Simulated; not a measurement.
# Angle-resolved view of monolayer GaS, part 2 of 3

Aim: the bands that angle-resolved photoemission would see on monolayer GaS, and the vacuum level.

DFT, PBE, plane-wave PAW, default files, scalar-relativistic (the session's first sound run).

So far, gap on the k-mesh (eV): step 2 (the crystal that the slab is cut from) 1.58.

### 4. Bands by layer

The main run: bands along the zone's path, the projected DOS and the planar potential.

input.yaml

```yaml
crystal:
  lattice:
    - [3.5920749661, 0.0, 0.0]
    - [-1.7960374831, 3.110828173, 0.0]
    - [0.0, 0.0, 19.65]
  atoms:
    - { symbol: S, position: [0.6666666667, 0.3333333333, 0.6179130351] }
    - { symbol: Ga, position: [0.3333333333, 0.6666666667, 0.5623405004] }
    - { symbol: Ga, position: [0.3333333333, 0.6666666667, 0.4376594996] }
    - { symbol: S, position: [0.6666666667, 0.3333333333, 0.3820869649] }
kpoints:
  mp_grid: { grid: [12, 12, 1] }
scf:
  occupations: { method: fermi_dirac, width: 0.02 }
  n_extra_bands: 8
hamiltonian:
  xc: pbe
  pseudopotentials: { kind: paw }
output:
  forces: true
  write_potential: true
  volumetric_format: []
  efg: { contact_densities: true }
  dos:
    projected: true
    de: 0.05
    e_range: [-30, 12]
    method: { smearing: { sigma: 0.12, scheme: gaussian } }
  eigenstates:
    kpoints:
      - [0.33333333, 0.33333333, 0.0]
      - [0.31666667, 0.31666667, 0.0]
      - [0.3, 0.3, 0.0]
      - [0.28333333, 0.28333333, 0.0]
      - [0.26666667, 0.26666667, 0.0]
      - [0.25, 0.25, 0.0]
      # [... 40 more points ...]
      - [0.36666667, 0.26666667, 0.0]
      - [0.35, 0.3, 0.0]
    e_range: [-8.0, 6.0]
    unfold:
      supercell_matrix: [[1, 0, 0], [0, 1, 0], [0, 0, 1]]
      layers: { axis: 3, edges: [0.178117, 0.44084, 0.55916, 0.559669, 0.821883] }
```

Command:

```console
$ dft run input.yaml --threads 2 --pin off --max-ram 4096MiB --backend cpu --events-out ev --progress --plain --runs-dir out
```

Numbers of over 12 decimals in the logs are rounded to 6 here.

Output:

```text
[...]
Crystal: 4 atoms, lattice volume = 219.576 Å³
Basis set: ecut = 420 eV, 4193 PW (Γ), exchange–correlation on 50×50×270 points (8 copies of the dense FFT grid, shifted against one another)
Bands: 27, of which v1, the nominal top of the filled ones, is band 19 counted from 1 (18 counted from 0)
Symmetry: 12 space group operations
[...]
k-points: 19 of 144 (time reversal used)
[...]
SCF iter   1: F=—  HF=-9372.786610 eV  |F-HF|=—  |Δ(HF+E_count)|=         —  Δρ=1.12e-3  dr2=2.94e-3  ethr=1.77e-3  ⟨swp⟩=7.2  Hψ=2675  notcnv=0
[...]
SCF iter   8: F=-9372.785387 eV  HF=-9372.785387 eV  |F-HF|=3.09e-8  |Δ(HF+E_count)|=   5.22e-8  Δρ=2.34e-6  dr2=2.41e-8  ethr=1.71e-11  ⟨swp⟩=9.8  Hψ=3646  notcnv=0
SCF 1 converged in 8 iterations: F = -9372.785387 eV  dr2 = 2.41e-8
[...]
NSCF: frozen V_eff on 48 k-points
SCF converged after 8 iterations
[...]
Free energy (F): -9372.785387 eV
[...]
Internal energy: -9372.785387 eV  (E = F + TS)
E sigma→0 (E₀):  -9372.785387 eV
Fermi energy:    -0.315029 eV
[...]
--- Forces (eV/Å), atoms counted from 1 ---
  atom   1  S      0.00000000     0.00000000     0.08109996
  atom   2  Ga    -0.00000000    -0.00000000     0.05463149
  atom   3  Ga    -0.00000000    -0.00000000    -0.05463149
  atom   4  S      0.00000000     0.00000000    -0.08109996
  max |Σ_I F_I| component: 4.63e-17 eV/Å
[...]
atom   1  S  V_zz =    -5.561531   η = 0.0000   by run symmetry: allowed
            electrostatic potential = -1624.512211 V   contact ρ = 19769.408070 e/Å³
  atom   2  Ga V_zz =    -7.848895   η = 0.0000   by run symmetry: allowed
            electrostatic potential = -4121.076705 V   contact ρ = 187417.934365 e/Å³
  atom   3  Ga V_zz =    -7.848895   η = 0.0000   by run symmetry: allowed
            electrostatic potential = -4121.076705 V   contact ρ = 187417.934365 e/Å³
  atom   4  S  V_zz =    -5.561531   η = 0.0000   by run symmetry: allowed
            electrostatic potential = -1624.512211 V   contact ρ = 19769.408070 e/Å³
--- Band table (eV; the first three rows and the last of 19) ---
  k-point 0: bands = [... 15 lower, -2.4150, -2.3180, -2.3180, -1.7056, 1.0036, 2.0737, 3.7911, 3.7911, ... 4 higher]
  k-point 1: bands = [... 15 lower, -2.7987, -2.5273, -2.4174, -1.6371, 1.4018, 2.4538, 3.4524, 3.9253, ... 4 higher]
  k-point 2: bands = [... 15 lower, -3.6120, -2.8080, -2.6686, -1.6012, 1.9495, 2.3122, 3.6936, 4.1891, ... 4 higher]
  k-point 18: bands = [... 15 lower, -5.3230, -3.7784, -3.1488, -2.9509, 1.1501, 2.2949, 3.4003, 4.2029, ... 4 higher]
```

It took 25 s on 2 threads of Arm Neoverse V1, shared host; peak memory 0.52 GiB; 49 s of CPU time.

Numbers from this step:

```
free energy                                                         : -9372.7854 eV
Fermi energy                                                        : -0.3150 eV
gap on the k-mesh                                                   : 2.539 eV
share of occupied states in no projected shell                      : 0.0037 of the occupied states in the window
ionisation potential, upper face                                    : 6.266 eV
upper vacuum level less the lowest empty level (Kohn–Sham affinity) : 3.727 eV
ionisation potential, lower face                                    : 6.266 eV
```

A(k,E), total over k along the path and E. Zero: valence-band maximum.

Ten even steps from '0' (0.07 eV⁻¹) to '9' (4.28 eV⁻¹), each cell a mean:
```
111001222346664444553111245211
222222223332113210013444442222
111112223321012210000011100011
222334443212221243210000001222
112221000121112212333211233211
221000000002221000123444421122
000000000000000000000001000000
000000000000000000000000000000
000000000000000000000000000000
000000000000000000000000000000
000012222233333222210000000000
001221001248985311112210000000
333100014575346554311233333333
332222453430002422456666533333
222125534200000143333333453322
012563231111011112111122233200
224322112222222222222211113322
432000120000000002100000000234
100002100000000000110000000001
000121000000000000012000000000
222211222111111122211221122222
112221100111111100112211111111
```
Columns: k along the path (Å⁻¹) from 0 to 2.76; rows upwards: E (eV) from -6.42 to 5.63.

A(k,E), top over k along the path and E. Zero: valence-band maximum.

Values in eV⁻¹, 12 rows by 16 columns, each cell a mean:
```
0.26 0.23 0.25 0.36 0.49 0.55 0.65 0.62 0.55 0.51 0.57 0.52 0.43 0.65 0.41 0.26
0.28 0.31 0.39 0.49 0.54 0.46 0.31 0.39 0.40 0.22 0.12 0.18 0.27 0.17 0.20 0.27
0.21 0.25 0.22 0.15 0.18 0.36 0.37 0.38 0.35 0.45 0.50 0.42 0.37 0.47 0.35 0.21
0.07 0.04 0.03 0.03 0.04 0.07 0.21 0.13 0.05 0.05 0.12 0.23 0.28 0.12 0.06 0.07
0.02 0.02 0.03 0.04 0.05 0.06 0.08 0.07 0.05 0.05 0.04 0.04 0.04 0.03 0.02 0.02
0.03 0.04 0.12 0.25 0.31 0.37 0.46 0.41 0.33 0.29 0.17 0.06 0.05 0.04 0.04 0.03
0.26 0.29 0.22 0.16 0.50 1.09 1.46 1.34 0.79 0.47 0.31 0.33 0.30 0.28 0.27 0.26
0.60 0.44 0.52 0.94 0.89 0.57 0.15 0.31 0.76 0.74 0.97 1.05 1.07 0.83 0.55 0.61
0.22 0.62 0.88 0.54 0.46 0.31 0.29 0.30 0.38 0.47 0.30 0.32 0.36 0.59 0.58 0.22
0.65 0.43 0.16 0.34 0.27 0.13 0.12 0.12 0.18 0.38 0.25 0.12 0.07 0.09 0.37 0.64
0.17 0.21 0.36 0.19 0.06 0.04 0.03 0.04 0.05 0.10 0.34 0.17 0.06 0.07 0.11 0.17
0.43 0.41 0.29 0.21 0.17 0.16 0.16 0.16 0.17 0.19 0.26 0.40 0.35 0.38 0.42 0.43
```
Columns: k along the path (Å⁻¹) from 0 to 2.76; rows upwards: E (eV) from -6.42 to 5.63.

A(k,E), middle over k along the path and E. Zero: valence-band maximum.

Values in eV⁻¹, 12 rows by 16 columns, each cell a mean:
```
0.52 0.42 0.36 0.39 0.34 0.49 0.57 0.56 0.40 0.38 0.49 0.45 0.39 0.63 0.55 0.52
0.32 0.35 0.45 0.50 0.45 0.22 0.11 0.15 0.27 0.15 0.09 0.14 0.21 0.13 0.22 0.32
0.42 0.49 0.39 0.19 0.11 0.14 0.12 0.13 0.18 0.37 0.39 0.29 0.26 0.46 0.54 0.42
0.17 0.08 0.04 0.03 0.02 0.03 0.07 0.05 0.03 0.04 0.12 0.24 0.28 0.15 0.10 0.17
0.03 0.03 0.03 0.03 0.03 0.03 0.03 0.03 0.03 0.03 0.03 0.03 0.03 0.03 0.03 0.03
0.04 0.05 0.14 0.24 0.24 0.22 0.22 0.22 0.23 0.24 0.17 0.06 0.04 0.04 0.04 0.04
0.35 0.37 0.23 0.09 0.10 0.16 0.19 0.18 0.13 0.11 0.20 0.34 0.34 0.35 0.36 0.35
0.40 0.20 0.16 0.22 0.17 0.09 0.03 0.05 0.13 0.16 0.22 0.27 0.32 0.31 0.31 0.42
0.10 0.30 0.37 0.20 0.13 0.13 0.13 0.13 0.13 0.16 0.17 0.27 0.32 0.34 0.24 0.10
0.19 0.15 0.07 0.11 0.10 0.06 0.06 0.06 0.08 0.12 0.14 0.10 0.05 0.06 0.15 0.19
0.06 0.06 0.10 0.10 0.08 0.06 0.05 0.05 0.07 0.09 0.11 0.05 0.02 0.03 0.04 0.05
0.18 0.22 0.29 0.36 0.41 0.44 0.45 0.45 0.43 0.39 0.32 0.20 0.08 0.11 0.15 0.17
```
Columns: k along the path (Å⁻¹) from 0 to 2.76; rows upwards: E (eV) from -6.42 to 5.63.

Peaks of A(k,E) at the labelled points: for each region the eleven nearest the zero at most, each over 6 % of that point's highest, and the highest may be left out; weight and spread sum the levels within three half widths or 0.3 eV, so near peaks share levels. Peaks of the spectral function, the first 40 of 64 rows:

```
point  weight on  E (eV)  A (1/eV)  weight near the peak  rms spread of levels (eV)
    K      total   -5.68     1.725                     1                          0
    K      total    -4.1     2.005                     2                      0.197
    K      total   -3.74     2.008                     2                      0.197
    K      total   -2.18     1.885                     1                          0
    K      total   -1.46     2.706                     2                      0.099
    K      total    2.74     1.671                     1                          0
    K      total     3.9     1.712                     1                          0
    K      total       5     1.754                     1                          0
    K        top   -5.68     0.768                 0.452                          0
    K        top    -4.1     0.851                 0.876                      0.197
    K        top   -3.74     0.898                 0.876                      0.197
    K        top   -2.18     0.715                 0.381                          0
    K        top   -1.52     0.953                 0.658                      0.093
    K        top    2.74     0.363                 0.212                          0
    K        top     3.9      0.57                 0.341                          0
    K        top       5     0.373                   0.2                          0
    K     middle   -5.68     0.185                 0.094                          0
    K     middle   -4.12     0.299                 0.244                      0.187
    K     middle   -3.76      0.21                 0.244                      0.187
    K     middle   -2.18      0.45                 0.234                          0
    K     middle   -1.36     1.021                  0.68                      0.075
    K     middle    2.74     0.939                 0.573                          0
    K     middle     3.9     0.564                 0.314                          0
    K     middle       5     1.005                 0.599                          0
    Γ      total      -6     1.612                     1                          0
    Γ      total   -3.28      1.65                     1                          0
    Γ      total   -0.76     6.165                     4                      0.049
    Γ      total   -0.14     2.178                     3                      0.289
    Γ      total     2.6     1.715                     1                          0
    Γ      total    3.66     1.746                     1                          0
    Γ      total     5.4     3.836                     4                      0.228
    Γ        top      -6     0.327                   0.2                          0
    Γ        top   -3.28     0.667                 0.404                          0
    Γ        top   -0.76     2.916                 1.903                      0.049
    Γ        top   -0.14     0.862                 1.326                      0.274
    Γ        top     2.6      0.73                 0.426                          0
    Γ        top    3.66     0.761                 0.442                          0
    Γ        top     5.4     1.223                 1.309                      0.229
    Γ     middle      -6     0.951                 0.597                          0
    Γ     middle    -3.3     0.308                 0.188                          0
```

The DOS has structure finer than the step of the table below, so its rows give means over 1 eV, whole bins alone (the curve runs from -16.2 to 6.26 eV). Peaks (eV: height): total -14.0: 43.0, -2.2: 5.56, 5.9: 6.19; S 3p -3.3: 2.78, -2.2: 4.30, -1.8: 4.05, -1.1: 2.06; Ga 4p -3.3: 1.26, 2.9: 1.18, 5.0: 2.55, 5.9: 2.85; S 3s -14.3: 1.33, -11.5: 2.76, -5.8: 0.449; Ga 4s -6.5: 1.28, -5.8: 1.51, -3.3: 0.373, 3.9: 1.54.

The DOS by E, zero at the valence-band maximum; means over each step; values in states/eV/cell:

```
E (eV)   total     S 3p    Ga 4p     S 3s    Ga 4s    Ga 3d
   -15   0.233  0.00112  0.00384   0.0225   8.0e-4    0.204
   -14    19.8   0.0707   0.0930    0.369   0.0397     19.2
   -13   0.896   0.0160    0.134    0.471    0.152    0.119
   -12    2.47   0.0332    0.443     1.51    0.162    0.310
   -11   0.646  0.00299    0.106    0.442   0.0114   0.0837
   -10       0        0        0        0        0        0
    -9       0        0        0        0        0        0
    -8       0        0        0        0        0        0
    -7   0.535    0.200   0.0260   0.0118    0.290  0.00222
    -6    2.18    0.765    0.325    0.183    0.878  0.00982
    -5   0.636    0.330   0.0664   0.0447    0.184  0.00377
    -4   0.802    0.459    0.155   0.0557    0.119  0.00486
    -3    2.67     1.68    0.740   0.0812    0.135   0.0136
    -2    4.14     3.30    0.652   0.0663   0.0658   0.0268
    -1    2.10     1.40    0.526   0.0197    0.120   0.0132
     0   0.944    0.645    0.189  0.00539   0.0771  0.00410
     1       0        0        0        0        0        0
     2  0.0390  0.00945   0.0186  0.00466  0.00306   1.7e-4
     3    2.21    0.670    0.786    0.138    0.439  0.00730
     4    1.75    0.535    0.345   0.0780    0.674  0.00204
     5    2.64    0.382     1.43    0.158    0.119  0.00369
```

Simulated valence spectra by photon energy, shown to 13 eV, since a deeper line would dwarf them at some energies; the 100 % can be that line's tail at the edge; this run's widths, added to any smearing of the DOS itself: Gaussian 0.6 eV, Lorentzian 0.1 eV plus 0.08 an eV of depth. The intensity by binding energy, zero at the valence-band maximum; values in % of the maximum within 13 eV:

```
binding energy (eV)  100 eV  1486.7 eV  8047.8 eV  9251.7 eV
               -1.0    1.12       1.02       1.48       1.47
               -0.5    2.55       2.14       3.74       3.74
                0.0    9.24       7.46       15.2       15.3
                0.5    11.4       9.70       20.6       20.7
                1.0    17.5       14.2       26.9       26.8
                1.5    26.2       18.9       28.6       27.7
                2.0    32.7       23.1       33.4       32.3
                2.5    23.7       18.0       29.1       28.4
                3.0    18.4       15.9       32.3       32.2
                3.5    15.2       14.4       34.3       34.7
                4.0    8.45       8.78       23.9       24.5
                4.5    6.29       7.33       23.3       24.2
                5.0    7.05       9.04       32.8       34.3
                5.5    9.87       14.4       59.3       62.4
                6.0    10.7       17.2       75.6       79.6
                6.5    8.43       13.4       59.3       62.7
                7.0    5.69       8.03       30.0       31.6
                7.5    4.37       5.24       12.9       13.4
                8.0    4.42       4.90       8.53       8.64
                8.5    4.99       5.39       7.78       7.75
                9.0    5.95       6.40       8.54       8.43
                9.5    7.39       8.05       10.7       10.6
               10.0    9.68       10.8       15.5       15.3
               10.5    13.7       16.1       26.5       26.3
               11.0    21.5       27.3       53.0       53.0
               11.5    33.0       43.3       89.6       89.8
               12.0    43.9       54.1       99.1       98.9
               12.5    61.1       67.2       89.3       87.7
```

Maxima picked by a test of local sharpness, so broad peaks and shoulders can be missing; peaks within 0.45 eV of a curve's cut are left out. Valence peaks, by row:

```
photon energy (eV)  binding energy (eV)  height (% of the maximum within 13 eV)  main shell  its share (%)
               100                14.02                                   280.6       Ga 3d          98.89
               100                5.817                                      11        S 3p          58.41
               100                1.967                                   32.94        S 3p          91.91
              1487                14.02                                   262.5       Ga 3d          97.27
              1487                5.917                                   17.42       Ga 4s          44.08
              1487                3.167                                   16.31        S 3p          51.47
              1487                1.967                                   23.21        S 3p          71.46
              8048                14.02                                   127.4       Ga 3d          77.77
              8048                11.87                                     100        S 3s          76.57
              8048                5.917                                   76.01       Ga 4s          75.78
              8048                3.317                                   36.35       Ga 4s          41.48
              8048                2.067                                    33.6        S 3p          40.06
              9252                14.02                                   111.1       Ga 3d          73.91
              9252                11.87                                     100        S 3s          77.94
              9252                5.967                                   80.09       Ga 4s          77.72
              9252                3.317                                   36.59       Ga 4s          44.34
              9252                2.067                                   32.45        S 3p          37.05
```

From the valence-band maximum. Table of planar mean, electrostatic potential by z:

z (Å), planar mean, electrostatic potential (eV) and a bar from the least value:
```
        0       6.27 ##############################
        1       6.27 ##############################
        2       6.27 ##############################
        3       6.27 ##############################
        4       6.27 ##############################
        5       6.25 ##############################
        6       5.87 #############################
        7      -1.48 #############
        8      -7.42 
        9      -2.86 ##########
       10       2.44 ######################
       11      -4.48 ######
       12      -6.57 ##
       13       3.26 #######################
       14       6.13 ##############################
       15       6.26 ##############################
       16       6.27 ##############################
       17       6.27 ##############################
       18       6.27 ##############################
       19       6.27 ##############################
```

[end of part 2 of 3]

[Logs are printed without paths, hosts, clocks, repeated set-up lines and the standing remarks that a program may print on its own settings, such as how far it seeks lower states.]

[Hosts, paths, dates, database ids (printed as entryN), source tags and the programs' standing remarks are cut or masked in the printed files.]

[Maps of the electrostatic potential energy from the program leave out the sawtooth potential of an applied field or a dipole correction, so their vacuum need not be flat; work functions include it.]
